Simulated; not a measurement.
**The vacancy V_N in GaN (F-43m) at charge −1**

Aim: the structure, spin and electronic states of V_N in GaN (F-43m) with charge −1. The model is a cell of 54 host atoms with 1 N taken out.

Main program and level: unnamed code; plane-wave PAW DFT, r2SCAN and HSE06; relaxation and single points of a defect supercell at fixed charge in a uniform background.

This is a report of a sequence of runs, with most program output left out.

## (1) The structure

The cell holds 53 atoms: 27 Ga and 26 N. Its edges and angles: a = 9.542 Å, b = 9.542 Å, c = 9.542 Å, α = 60.0°, β = 60.0°, γ = 60.0°. It derives from GaN (space group F-43m). Nearest the centre at fractional (0.417, 0.417, 0.417): Ga28 at 1.95 Å, Ga32 at 1.95 Å, Ga44 at 1.95 Å, Ga27 at 1.95 Å, N26 at 3.18 Å, N22 at 3.18 Å, N10 at 3.18 Å, N31 at 3.18 Å. The cell carries charge −1.

Coordinates:

```xyz
53
Lattice="0.0000 6.7473 6.7473 6.7473 0.0000 6.7473 6.7473 6.7473 0.0000" Properties=species:S:1:pos:R:3 pbc="T T T"
Ga    0.0000    0.0000    0.0000
N     1.1245    1.1245    1.1245
Ga    2.2491    2.2491    0.0000
N     3.3736    3.3736    1.1245
Ga    4.4982    4.4982    0.0000
N     5.6227    5.6227    1.1245
Ga    2.2491    0.0000    2.2491
N     3.3736    1.1245    3.3736
Ga    4.4981    2.2491    2.2491
N     5.6228    3.3736    3.3736
Ga    6.7473    4.4982    2.2491
N     7.8719    5.6227    3.3736
Ga    4.4982    0.0000    4.4982
N     5.6227    1.1245    5.6227
Ga    6.7473    2.2491    4.4982
N     7.8719    3.3736    5.6227
Ga    8.9964    4.4982    4.4982
N    10.1209    5.6227    5.6227
Ga    0.0000    2.2491    2.2491
N     1.1245    3.3736    3.3736
Ga    2.2491    4.4981    2.2491
N     3.3736    5.6228    3.3736
Ga    4.4982    6.7473    2.2491
N     5.6227    7.8719    3.3736
Ga    2.2491    2.2491    4.4981
N     3.3736    3.3736    5.6228
Ga    4.4981    4.4981    4.4981
Ga    6.7473    6.7473    4.4981
N     7.8719    7.8719    5.6228
Ga    4.4982    2.2491    6.7473
N     5.6227    3.3736    7.8719
Ga    6.7473    4.4981    6.7473
N     7.8719    5.6228    7.8719
Ga    8.9964    6.7473    6.7473
N    10.1209    7.8719    7.8719
Ga    0.0000    4.4982    4.4982
N     1.1245    5.6227    5.6227
Ga    2.2491    6.7473    4.4982
N     3.3736    7.8719    5.6227
Ga    4.4982    8.9964    4.4982
N     5.6227   10.1209    5.6227
Ga    2.2491    4.4982    6.7473
N     3.3736    5.6227    7.8719
Ga    4.4981    6.7473    6.7473
N     5.6228    7.8719    7.8719
Ga    6.7473    8.9964    6.7473
N     7.8719   10.1209    7.8719
Ga    4.4982    4.4982    8.9964
N     5.6227    5.6227   10.1209
Ga    6.7473    6.7473    8.9964
N     7.8719    7.8719   10.1209
Ga    8.9964    8.9964    8.9964
N    10.1209   10.1209   10.1209
```

Known beforehand: the electronic dielectric constant, 6.00, and the static one, 10.56, computed on the host (DFPT, PBEsol).

The cell's shortest repeat is 9.5 Å.

## (2) Relaxing the atoms, r2SCAN

Each atom starts 0.05 Å or so off its site in a random direction: a symmetric start keeps its symmetry, and would miss off-centre moves and Jahn–Teller distortions. Forces are taken on a 2×2×2 shifted mesh. The cell holds 1 electron more than the neutral one, with a uniform background that keeps it neutral on the whole.

File qm1.relax/input.yaml:

```yaml
crystal:
  lattice:
    - [0.0, 2.24909695, 2.24909695]
    - [2.24909695, 0.0, 2.24909695]
    - [2.24909695, 2.24909695, 0.0]
  atoms:
    - { symbol: Ga, position: [0.0, 0.0, 0.0] }
    - { symbol: "N", position: [0.25, 0.25, 0.25] }
  supercell: [3, 3, 3]
  defects: [{ vacancy: 27 }]
total_charge: -1
basis:
  ecutwfc: 500
  xc_grid: 2
hamiltonian:
  xc: r2scan
  pseudopotentials: { kind: paw, paw: { folder: soft_1 } }
kpoints:
  mp_grid: { grid: [2, 2, 2], shift: [0.5, 0.5, 0.5] }
scf:
  occupations: { method: fixed }
  max_iter: 100
output:
  forces: true
  charged_corrections:
    epsilon: 6.0
    static_epsilon: 10.56
    defect_position: [0.416667, 0.416667, 0.416667]
relax:
  f_tol: 0.02
  max_steps: 60
  random_displacement: { amplitude: 0.05, seed: 997 }
checkpoint:
  write: "../qm1.relax.run"
  compress: false
  write_wavefunctions: true
  write_every: 100000
```

Run with:

```
$ dft run input.yaml --threads 32 --pin off --max-ram 84787MiB --backend cuda --events-out ev --progress --plain --runs-dir out --max-vram 78GiB
```

The job ended after 15 s (1 × NVIDIA GB200 with 32 threads of Arm Neoverse V2, shared host; peak memory 2.2 GiB).

The steps of the relaxation:

| step | energy less that of the first step (eV) | largest force component (eV/Å) |
| --- | --- | --- |
| 1 | 0.0000 | 1.5682 |
| 2 | -1.1534 | 0.8866 |
| 3 | -1.5331 | 0.0932 |
| 4 | -1.5161 | 0.2426 |
| 5 | -1.5343 | 0.0804 |
| 6 | -1.5321 | 0.0844 |
| 7 | -1.5375 | 0.0192 |
| 8 | -1.5378 | 0.0288 |
| 9 | -1.5384 | 0.0352 |
| 10 | -1.5430 | 0.0636 |
| 11 | -1.5648 | 0.1456 |
| 12 | -1.6490 | 0.3216 |
| 13 | -1.6717 | 0.4408 |
| 14 | -1.7791 | 0.1405 |
| 15 | -1.7882 | 0.0319 |
| 16 | -1.7886 | 0.0161 |

Relaxation steps 4, 6 were tried and not accepted.

The atoms that moved most (Å, from the sites as typed, ahead of the random displacement, the mean shift of all atoms taken out):

```csv
atom,dx,dy,dz,length
Ga44,0.183,0.111,-0.182,0.281
Ga32,-0.181,-0.109,-0.184,0.280
Ga28,-0.180,0.110,0.184,0.280
Ga27,0.180,-0.113,0.181,0.279
N43,0.076,0.066,-0.076,0.126
N12,-0.076,0.066,0.075,0.125
N22,0.075,-0.066,0.075,0.125
N33,-0.075,-0.065,-0.075,0.124
```

The largest force component ends at 0.0161 eV/Å, within the tolerance of 0.02 eV/Å. The energy fell by 1.79 eV, counted from the randomly displaced start.

Neighbours of the ideal centre at the end:

| atom | distance (Å) |
| --- | --- |
| Ga27 | 1.816 |
| Ga32 | 1.816 |
| Ga44 | 1.819 |
| Ga28 | 1.819 |
| N22 | 3.071 |
| N43 | 3.074 |
| N12 | 3.075 |
| N33 | 3.080 |

## (3) Single point on the relaxed structure

This run also reports how far each state near the gap is spread.

File qm1.semi/input.yaml:

```yaml
crystal:
  checkpoint: "../qm1.relax.run"
  host: checkpoint
total_charge: -1
basis:
  ecutwfc: 500
  xc_grid: 2
hamiltonian:
  xc: r2scan
  pseudopotentials: { kind: paw, paw: { folder: soft_1 } }
kpoints:
  mp_grid: { grid: [2, 2, 2], shift: [0.5, 0.5, 0.5] }
scf:
  occupations: { method: fixed }
  max_iter: 100
output:
  forces: true
  charged_corrections:
    epsilon: 6.0
    static_epsilon: 10.56
    defect_position: [0.416667, 0.416667, 0.416667]
  eigenvalues: true
  eigenstates: { localisation: true }
checkpoint:
  read: "../qm1.relax.run"
  write: "../qm1.semi.run"
  compress: false
  write_wavefunctions: false
  write_every: 100000
```

Wall time 2 s (1 × NVIDIA GB200 with 32 threads); peak memory 1.7 GiB.

From eigenstates.tsv, first k-point; energies on the run's zero. The participation number counts the atoms that a state is spread over, of 53; bands count from 0.

```csv
spin,band,energy (eV),occupation,participation,largest share on,share
both,235,8.725,2.00,35.8,N22,0.05
both,236,8.734,2.00,30.3,N53,0.07
both,237,8.777,2.00,29.2,N22,0.06
both,238,9.136,2.00,31.0,N33,0.05
both,239,9.148,2.00,31.7,N6,0.05
both,240,11.527,2.00,12.8,Ga27,0.16
both,241,12.330,0.00,46.2,Ga32,0.06
both,242,12.997,0.00,17.7,Ga32,0.14
both,243,13.243,0.00,11.8,Ga28,0.17
both,244,13.570,0.00,36.0,Ga44,0.07
both,245,14.021,0.00,47.9,Ga52,0.04
```

Under r2SCAN at the first k-point of a 2×2×2 shifted mesh, the highest filled state is spread over 13 of 53 atoms, and the lowest empty one, 0.80 eV above it, is spread over 46 of 53 atoms.

## (4) Single point on the relaxed structure, HSE06

Exact exchange opens the gap and lessens the self-interaction that spreads bound carriers; this run is a single point, since a relaxation would cost many times more. This run also reports how far each state near the gap is spread.

qm1.hybm/input.yaml, as its differences from qm1.semi/input.yaml of step 3:

```diff
@@ -5,6 +5,6 @@
 basis:
-  ecutwfc: 500
+  ecutwfc: 420
   xc_grid: 2
 hamiltonian:
-  xc: r2scan
+  xc: hse06
   pseudopotentials: { kind: paw, paw: { folder: soft_1 } }
@@ -24,4 +24,3 @@
 checkpoint:
-  read: "../qm1.relax.run"
-  write: "../qm1.semi.run"
+  write: "../qm1.hybm.run"
   compress: false
```

Wall time 17 s (1 × NVIDIA GB200 with 32 threads); peak memory 3.3 GiB; 91 s of CPU time.

Under HSE06 at a 2×2×2 shifted mesh the largest force component on this structure is 0.13 eV/Å, so it isn't at rest in these settings.

Under HSE06 at the first k-point of a 2×2×2 shifted mesh, the highest filled state is spread over 12 of 53 atoms, and the lowest empty one, 1.22 eV above it, is spread over 47 of 53 atoms.

From the caveats of place-levels on the HSE06 run of this state at a 2×2×2 shifted mesh, each cut to its opening words:

- charge −1: how wide its charge is, is not read beside other atoms or cores, and a band state would take no correction

## (5) Summary of results

```yaml
charge: −1
total_moment: none, the run has no spin polarisation
energy_gained_in_the_first_finished_relaxation_of_this_state_as_set_up: 1.79 eV, from the randomly displaced start
largest_displacement_from_the_ideal_sites_r2scan: 0.28 Å
atoms_nearest_to_the_centre_r2scan: Ga 1.82, Ga 1.82, Ga 1.82, Ga 1.82, N 3.07, N 3.07, N 3.08, N 3.08 Å
highest_filled_state_at_the_first_k_point_r2scan_2x2x2_shifted_mesh: spread over 13 of 53 atoms
lowest_empty_state_at_the_first_k_point_r2scan_2x2x2_shifted_mesh: 0.80 eV above it, spread over 46 of 53 atoms
highest_filled_state_at_the_first_k_point_hse06_2x2x2_shifted_mesh: spread over 12 of 53 atoms
lowest_empty_state_at_the_first_k_point_hse06_2x2x2_shifted_mesh: 1.22 eV above it, spread over 47 of 53 atoms
```

What this shows: At charge −1 the cell relaxes by 1.79 eV from its start (a figure that depends in part on that start) in its first finished relaxation; after the last one (r2SCAN) atoms stand up to 0.28 Å from the ideal sites; at the first k-point (r2SCAN, 2×2×2 shifted mesh) the highest filled state is spread over 13 of 53 atoms and the lowest empty one lies 0.80 eV above it. place-levels (HSE06) holds charge −1 at 0 μB, and puts (0/−1) at 3.27 eV above the valence top, with a gap of 3.00 eV. The energy fell by 1.789 eV from the randomly displaced start; against the sites as typed, Ga44 ends farthest off, by 0.28 Å, once the mean shift is taken out. Under r2SCAN at a 2×2×2 shifted mesh, the place-levels run that reads this state adds a band-filling term of -0.05 eV, which it does where it finds carriers beyond a band edge of the host. What this leaves open (r2SCAN results): r2SCAN makes the gap too small and tends to spread out bound carriers.

[Logs are printed without paths, hosts, clocks, repeated set-up lines and the standing remarks that a program may print on its own settings, such as how far it seeks lower states.]

[Hosts, paths, dates, database ids (printed as entryN), source tags and the programs' standing remarks are cut or masked in the printed files.]

[A defect's name tells the site on which it was built; relaxed atoms can leave that site.]

[For some hosts the program warned that the k-mesh of the response run may be too coarse for force constants and the static dielectric constant; such warnings are not shown here.]
